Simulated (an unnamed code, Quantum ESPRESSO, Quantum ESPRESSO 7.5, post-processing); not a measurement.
**Charging Mg(0001), 4 layers**

Wanted: the capacitance of Mg(0001), 4 layers by the effective screening medium.

Program: Quantum ESPRESSO 7.5. Level of theory: plane-wave DFT, PBE, GBRV ultrasoft pseudopotentials (geometry by the unnamed code with PAW datasets; geometry under PBE). Results are calculated unless marked as measured.

**What experiment says.**

“Anisotropic work function of elemental crystals” (2019, arxiv:1902.07811) quotes from earlier work for Mg (polycrystalline sample, no single face): work function, loosely compared (polycrystalline sample, no single face) 3.66 eV.

Report form: the programs' logs are mostly left out.

## Step 1: The starting structure

The cell holds 4 atoms: 4 Mg. Its edges and angles: a = 3.210 Å, b = 3.210 Å, c = 22.820 Å, α = 90.0°, β = 90.0°, γ = 60.0°. It derives from Mg. Vacuum lies along c.

Coordinates:

```cif
data_structure
_symmetry_space_group_name_H-M 'P 1'
_symmetry_Int_Tables_number 1
_cell_length_a 3.2100
_cell_length_b 3.2100
_cell_length_c 22.8196
_cell_angle_alpha 90.000
_cell_angle_beta 90.000
_cell_angle_gamma 60.000
_cell_volume 203.63
loop_
_atom_site_label
_atom_site_type_symbol
_atom_site_fract_x
_atom_site_fract_y
_atom_site_fract_z
_atom_site_occupancy
Mg1 Mg 0.66667 0.66667 0.32867 1
Mg2 Mg 0.00000 0.00000 0.44289 1
Mg3 Mg 0.66667 0.66667 0.55711 1
Mg4 Mg 0.00000 0.00000 0.67133 1
```

## Step 2: Relaxation with the unnamed code

A relaxation in the unnamed code fixes the structure of this slab for the runs on it.

input.yaml reads:

```yaml
crystal:
  lattice:
    - [3.21, 0.0, 0.0]
    - [1.605, 2.7799415461, 0.0]
    - [0.0, 0.0, 22.81956]
  atoms:
    - { symbol: Mg, position: [0.6666666667, 0.6666666667, 0.3286654081] }
    - { symbol: Mg, position: [0.0, 0.0, 0.4428884694] }
    - { symbol: Mg, position: [0.6666666667, 0.6666666667, 0.5571115306] }
    - { symbol: Mg, position: [0.0, 0.0, 0.6713345919] }
kpoints:
  mp_grid: { grid: [12, 12, 1] }
hamiltonian:
  xc: pbe
scf:
  occupations: { method: fermi_dirac, width: 0.1 }
  convergence: { dr2_threshold: 1.0e-08 }
efield:
  axis: 3
  dipole_correction: true
  ramp_position: 0.97
  ramp_width: 0.04
relax:
  f_tol: 0.01
  constraints: [{ sites: [0, 1] }]
output:
  write_potential: true
  write_density: true
  volumetric_format: npy
```

Run with:

```sh
$ dft run input.yaml --threads 8 --pin off --max-ram 16384MiB --backend cpu --events-out ev --progress --plain --runs-dir out
```

Run time: 2.5 s. Hardware: 8 threads of Arm Neoverse V1, shared host; peak memory 0.57 GiB.

The steps of the relaxation:

```
step  energy less that of the first step (eV)  largest force component (eV/Å)
   1                                   0.0000                          0.0442
   2                                  -0.0007                          0.0154
   3                                  -0.0008                          0.0007
```

Forces are held to the 6 operations that the run works with; a distortion that breaks them can't arise in this run.

The atoms that moved most (Å):

```
atom     dx     dy     dz  length
 Mg4  0.000  0.000  0.045   0.045
 Mg3  0.000  0.000  0.009   0.009
```

The relaxed structure:

```xyz
4
Lattice="3.2100 0.0000 0.0000 1.6050 2.7799 0.0000 0.0000 0.0000 22.8196" Properties=species:S:1:pos:R:3
Mg    3.2100    1.8533    7.5000
Mg    0.0000    0.0000   10.1065
Mg    3.2100    1.8533   12.7217
Mg    0.0000    0.0000   15.3646
```

 Held were the atoms numbered 1 and 2; the forces quoted are those on the free ones.

This step gave:

```
free energy                     : -7694.6148 eV
energy at zero smearing         : -7694.5792 eV
smearing term TS                : 0.07108 eV
Fermi energy                    : 0.5331 eV
symmetry operations             : 6
work function of the upper face : 3.785 eV
work function of the lower face : 3.792 eV
dipole along the normal         : 3.37e-4 e·Å
```

## Step 3: Self-consistent run: charge -0.0268 e

ESM with bc3 puts vacuum below and a metal electrode at the cell's upper end, z = c/2, which holds the counter charge and sets the zero of potential. tot_charge counts missing electrons, so a negative value adds electrons. The energies and forces that the log prints for charged cells are not used here.

Level of this step: plane-wave DFT, PBE, GBRV ultrasoft pseudopotentials (Quantum ESPRESSO 7.5).

q0.in reads:

```
&control
  prefix = 'q0'
  outdir = './out'
  pseudo_dir = './pseudo'
  calculation = 'scf'
  tprnfor = .true.
/
&system
  ibrav = 0
  nat = 4
  ntyp = 1
  ecutwfc = 40
  ecutrho = 200
  occupations = 'smearing'
  smearing = 'mv'
  degauss = 0.02
  assume_isolated = 'esm'
  esm_bc = 'bc3'
  tot_charge = -0.0268
/
&electrons
  conv_thr = 1e-08
  mixing_beta = 0.4
  electron_maxstep = 120
  mixing_mode = 'local-TF'
/
ATOMIC_SPECIES
  Mg  24.3050  mg_pbe_v1.4.uspp.F.UPF
CELL_PARAMETERS angstrom
  3.20999999997226 0.00000000000000 0.00000000000000
  1.60499999998613 2.77994154612402 0.00000000000000
  0.00000000000000 0.00000000000000 22.81956000000000
ATOMIC_POSITIONS crystal
  Mg  0.666666666667 0.666666666667 -0.106588784706
  Mg  0.000000000000 0.000000000000 0.007634276594
  Mg  0.666666666667 0.666666666667 0.122238692626
  Mg  0.000000000000 0.000000000000 0.238054947945
K_POINTS automatic
  12 12 1 0 0 0
```

Run with:

```sh
$ OMP_NUM_THREADS=1 mpirun -n 8 pw.x -nk 8 -in q0.in > q0.out
```

Numbers from this step:

* Fermi energy: -1.648 eV
* vacuum line at the lower end of the cell, over the Fermi level: 3.794 eV
* slope of the potential above: -0.5411 eV/Å
* vacuum line at the upper end of the cell, over the Fermi level: 1.649 eV

The potential energy, planar mean oscillates, so the rows of the table below give means over windows of 2.63 Å about each position, cut where the curve ends. Its maxima inside the range that stand out by 2 % of the span (Å: eV): -1.1: 0.984, 1.5: 1.04, 4.1: 1.10, 7.9: 3.31. Its minima: -2.4: -10.9, 0.2: -10.7, 2.7: -10.8, 5.5: -10.9.

Electrostatic potential energy of an electron; zero at the Fermi level. Potential energy, planar mean against z; means over each step:

z (Å), potential energy, planar mean (eV) and a bar from the least value:
```
   -10.10        3.8 ##############################
    -7.47        3.8 ##############################
    -4.84        3.2 ############################
    -2.21       -3.8 
     0.42       -3.7 
     3.05       -3.7 
     5.68       -3.6 #
     8.31        3.1 ###########################
    10.94        2.2 ########################
```

The run needed 21 iterations to bring the estimated error under 1e-08 Ry.

Inside the slab this potential holds the local part of the pseudopotentials, which can be repulsive at the nuclei; only its value in the vacuum has a meaning of its own.

Gauss's law asks for a slope of 180.95 q/A = -0.543 eV/Å in the gap; the run gives -0.541.

## Step 4: Self-consistent run: charge -0.0134 e

The charge is stepped; where the run before has converged, its density is the start.

q1.in, as its differences from the input of step 3:

```diff
@@ -1,3 +1,3 @@
 &control
-  prefix = 'q0'
+  prefix = 'q1'
   outdir = './out'
@@ -18,3 +18,3 @@
   esm_bc = 'bc3'
-  tot_charge = -0.0268
+  tot_charge = -0.0134
 /
@@ -25,2 +25,3 @@
   mixing_mode = 'local-TF'
+  startingpot = 'file'
 /
```

Run with:

```sh
$ cp -r out/q0.save out/q1.save
$ OMP_NUM_THREADS=1 mpirun -n 8 pw.x -nk 8 -in q1.in > q1.out
```

This step gave:

```
Fermi energy                                                   : -2.695 eV
vacuum line at the lower end of the cell, over the Fermi level : 3.789 eV
slope of the potential above                                   : -0.2705 eV/Å
vacuum line at the upper end of the cell, over the Fermi level : 2.696 eV
```

The electrode's potential over the Fermi level goes from 1.649 to 2.696 eV, the far face's from 3.794 to 3.789 eV.

## Step 5: Self-consistent run

q2.in, as its differences from the input of step 4:

```diff
@@ -1,3 +1,3 @@
 &control
-  prefix = 'q1'
+  prefix = 'q2'
   outdir = './out'
@@ -18,3 +18,3 @@
   esm_bc = 'bc3'
-  tot_charge = -0.0134
+  tot_charge = 0.0
 /
```

Run with:

```sh
$ cp -r out/q1.save out/q2.save
$ OMP_NUM_THREADS=1 mpirun -n 8 pw.x -nk 8 -in q2.in > q2.out
```

Numbers from this step:

- Fermi energy: -3.778 eV
- vacuum line at the lower end of the cell, over the Fermi level: 3.784 eV
- slope of the potential above: 4.59e-4 eV/Å
- vacuum line at the upper end of the cell, over the Fermi level: 3.778 eV

The run needed 21 iterations to bring the estimated error under 1e-08 Ry.

The electrode's potential over the Fermi level goes from 2.696 to 3.778 eV, the far face's from 3.789 to 3.784 eV.

## Step 6: SCF with pw.x: charge 0.0134 e

q3.in, as its differences from the input of step 5:

```diff
@@ -1,3 +1,3 @@
 &control
-  prefix = 'q2'
+  prefix = 'q3'
   outdir = './out'
@@ -18,3 +18,3 @@
   esm_bc = 'bc3'
-  tot_charge = 0.0
+  tot_charge = 0.0134
 /
```

Run with:

```sh
$ cp -r out/q2.save out/q3.save
$ OMP_NUM_THREADS=1 mpirun -n 8 pw.x -nk 8 -in q3.in > q3.out
```

Numbers from this step:

- Fermi energy: -4.888 eV
- vacuum line at the lower end of the cell, over the Fermi level: 3.788 eV
- slope of the potential above: 0.2716 eV/Å
- vacuum line at the upper end of the cell, over the Fermi level: 4.887 eV

The electrode's potential over the Fermi level goes from 3.778 to 4.887 eV, the far face's from 3.784 to 3.788 eV.

## Step 7: SCF with pw.x: charge 0.0268 e

q4.in, as its differences from the input of step 6:

```diff
@@ -1,3 +1,3 @@
 &control
-  prefix = 'q3'
+  prefix = 'q4'
   outdir = './out'
@@ -18,3 +18,3 @@
   esm_bc = 'bc3'
-  tot_charge = 0.0134
+  tot_charge = 0.0268
 /
```

Run with:

```sh
$ cp -r out/q3.save out/q4.save
$ OMP_NUM_THREADS=1 mpirun -n 8 pw.x -nk 8 -in q4.in > q4.out
```

This step gave:

| Item | Value |
| --- | --- |
| Fermi energy | -6.021 eV |
| vacuum line at the lower end of the cell, over the Fermi level | 3.779 eV |
| slope of the potential above | 0.5429 eV/Å |
| vacuum line at the upper end of the cell, over the Fermi level | 6.020 eV |

The electrode's potential over the Fermi level goes from 4.887 to 6.020 eV, the far face's from 3.788 to 3.779 eV.

## Step 8: SCF with pw.x: charge 0.0535 e

q5.in, as its differences from the input of step 7:

```diff
@@ -1,3 +1,3 @@
 &control
-  prefix = 'q4'
+  prefix = 'q5'
   outdir = './out'
@@ -18,3 +18,3 @@
   esm_bc = 'bc3'
-  tot_charge = 0.0268
+  tot_charge = 0.0535
 /
```

Run with:

```sh
$ cp -r out/q4.save out/q5.save
$ OMP_NUM_THREADS=1 mpirun -n 8 pw.x -nk 8 -in q5.in > q5.out
```

Read from the output:

```
Fermi energy                                                   : -8.334 eV
vacuum line at the lower end of the cell, over the Fermi level : 3.778 eV
slope of the potential above                                   : 1.083 eV/Å
vacuum line at the upper end of the cell, over the Fermi level : 8.332 eV
```

The electrode's potential over the Fermi level goes from 6.020 to 8.332 eV, the far face's from 3.779 to 3.778 eV.

Gauss's law asks for a slope of 180.95 q/A = 1.085 eV/Å in the gap; the run gives 1.083.

Each curve counts from the Fermi level of its own run.

The potential energy (potential at -0.0268 e) oscillates, so the rows of the table below give means over windows of 2.63 Å about each position, cut where the curve ends. Its maxima inside the range that stand out by 2 % of the span (Å: eV): -1.1: 0.984, 1.5: 1.04, 4.1: 1.10, 7.9: 3.31. Its minima: -2.4: -10.9, 0.2: -10.7, 2.7: -10.8, 5.5: -10.9.

The runs together. Table of potential energy by z; means over each step:

```
 z (Å)  potential at -0.0268 e (eV)  potential at -0.0134 e (eV)  potential at 0 e (eV)  potential at 0.0134 e (eV)  potential at 0.0268 e (eV)  potential at 0.0535 e (eV)
-10.10                         3.79                         3.79                   3.78                        3.79                        3.78                        3.78
 -7.47                         3.79                         3.79                   3.78                        3.79                        3.78                        3.78
 -4.84                         3.25                         3.24                   3.24                        3.24                        3.23                        3.23
 -2.21                        -3.75                        -3.76                  -3.76                       -3.76                       -3.76                       -3.76
  0.42                        -3.67                        -3.68                  -3.68                       -3.67                       -3.68                       -3.68
  3.05                        -3.66                        -3.66                  -3.67                       -3.67                       -3.67                       -3.67
  5.68                        -3.56                        -3.56                  -3.56                       -3.57                       -3.57                       -3.56
  8.31                         3.05                         3.31                   3.58                        3.88                        4.19                        4.87
 10.94                         2.16                         2.95                   3.78                        4.63                        5.51                        7.31
```

## Step 9: Potential against charge, and the capacitance

This step gave:

- mean capacitance (straight-line fit): 2.154 μF/cm²
- effective gap ε₀/C: 4.110 Å

The electrode's potential less the Fermi level by charge of the slab:

```
charge of the slab (1e13 e/cm²)  electrode's potential less the Fermi level (eV)
                          -3.00                                             1.65
                          -1.50                                             2.70
                           0.00                                             3.78
                           1.50                                             4.89
                           3.00                                             6.02
                           6.00                                             8.33
```

The differential capacitance by charge of the slab:

```
charge of the slab (1e13 e/cm²)  differential capacitance (μF/cm²)
                          -2.25                               2.30
                          -0.75                               2.22
                           0.75                               2.17
                           2.25                               2.12
                           4.50                               2.07
```

## Step 10: Self-consistent run: constant Fermi level -5.0 eV

GC-SCF turns the question round: the Fermi level is set (gcscf_mu, against the electrode) and the charge is found.

mu0.in, as its differences from the input of step 8:

```diff
@@ -1,3 +1,3 @@
 &control
-  prefix = 'q5'
+  prefix = 'mu0'
   outdir = './out'
@@ -18,10 +18,13 @@
   esm_bc = 'bc3'
-  tot_charge = 0.0535
+  lgcscf = .true.
+  gcscf_mu = -5.0
 /
 &electrons
-  conv_thr = 1e-08
-  mixing_beta = 0.4
+  conv_thr = 1e-07
+  mixing_beta = 0.1
   electron_maxstep = 120
-  mixing_mode = 'local-TF'
-  startingpot = 'file'
+  mixing_mode = 'TF'
+  diagonalization = 'rmm-davidson'
+  diago_rmm_conv = .false.
+  diago_full_acc = .true.
 /
```

Run with:

```sh
$ OMP_NUM_THREADS=1 mpirun -n 8 pw.x -nk 8 -in mu0.in > mu0.out
```

Numbers from this step:

```
Fermi energy                                                   : -5.002 eV
vacuum line at the lower end of the cell, over the Fermi level : 3.830 eV
slope of the potential above                                   : 0.2976 eV/Å
vacuum line at the upper end of the cell, over the Fermi level : 5.002 eV
charge found by GC-SCF                                         : 0.01468 e
```

Electrostatic potential energy of an electron; zero at the Fermi level. The potential energy, planar mean by z:

z (Å), potential energy, planar mean (eV) and a bar from the least value:
```
    -11.0        3.8 ############################
    -10.5        3.8 ############################
    -10.0        3.8 ############################
     -9.5        3.8 ############################
     -9.0        3.8 ############################
     -8.5        3.8 ############################
     -8.0        3.8 ############################
     -7.5        3.8 ############################
     -7.0        3.8 ############################
     -6.5        3.8 ############################
     -6.0        3.8 ############################
     -5.5        3.8 ############################
     -5.0        3.7 ############################
     -4.5        3.4 ###########################
     -4.0        2.7 ##########################
     -3.5        0.8 ######################
     -3.0       -3.8 #############
     -2.5      -10.7 
     -2.0       -5.9 #########
     -1.5       -0.2 ####################
     -1.0        0.8 ######################
     -0.5       -2.3 ################
      0.0       -9.8 ##
      0.5       -7.6 ######
      1.0       -0.9 ###################
      1.5        1.0 #######################
      2.0       -1.2 ##################
      2.5       -8.2 #####
      3.0       -9.3 ###
      3.5       -1.9 #################
      4.0        1.0 #######################
      4.5       -0.2 ####################
      5.0       -5.8 #########
      5.5      -10.7 
      6.0       -3.9 #############
      6.5        0.8 ######################
      7.0        2.7 ##########################
      7.5        3.5 ###########################
      8.0        3.9 ############################
      8.5        4.1 #############################
      9.0        4.3 #############################
      9.5        4.4 #############################
     10.0        4.6 #############################
     10.5        4.7 ##############################
     11.0        4.9 ##############################
```

Gauss's law asks for a slope of 180.95 q/A = 0.298 eV/Å in the gap; the run gives 0.298.

## Step 11: SCF with pw.x: constant Fermi level -3.0 eV

mu1.in, as its differences from the input of step 10:

```diff
@@ -1,3 +1,3 @@
 &control
-  prefix = 'mu0'
+  prefix = 'mu1'
   outdir = './out'
@@ -19,3 +19,3 @@
   lgcscf = .true.
-  gcscf_mu = -5.0
+  gcscf_mu = -3.0
 /
```

Run with:

```sh
$ OMP_NUM_THREADS=1 mpirun -n 8 pw.x -nk 8 -in mu1.in > mu1.out
```

Numbers from this step:

```
Fermi energy                                                   : -3.007 eV
vacuum line at the lower end of the cell, over the Fermi level : 3.839 eV
slope of the potential above                                   : -0.1968 eV/Å
vacuum line at the upper end of the cell, over the Fermi level : 3.008 eV
charge found by GC-SCF                                         : -0.009756 e
```

Gauss's law asks for a slope of 180.95 q/A = -0.198 eV/Å in the gap; the run gives -0.197.

[end of part 1 of 2]

[Logs are printed without paths, hosts, clocks, repeated set-up lines and the standing remarks that a program may print on its own settings, such as how far it seeks lower states.]

[Hosts, paths, dates, database ids (printed as entryN), source tags and the programs' standing remarks are cut or masked in the printed files.]

[Maps of the electrostatic potential energy from the unnamed code leave out the sawtooth potential of an applied field or a dipole correction, so their vacuum need not be flat; planar profiles and work functions include it.]
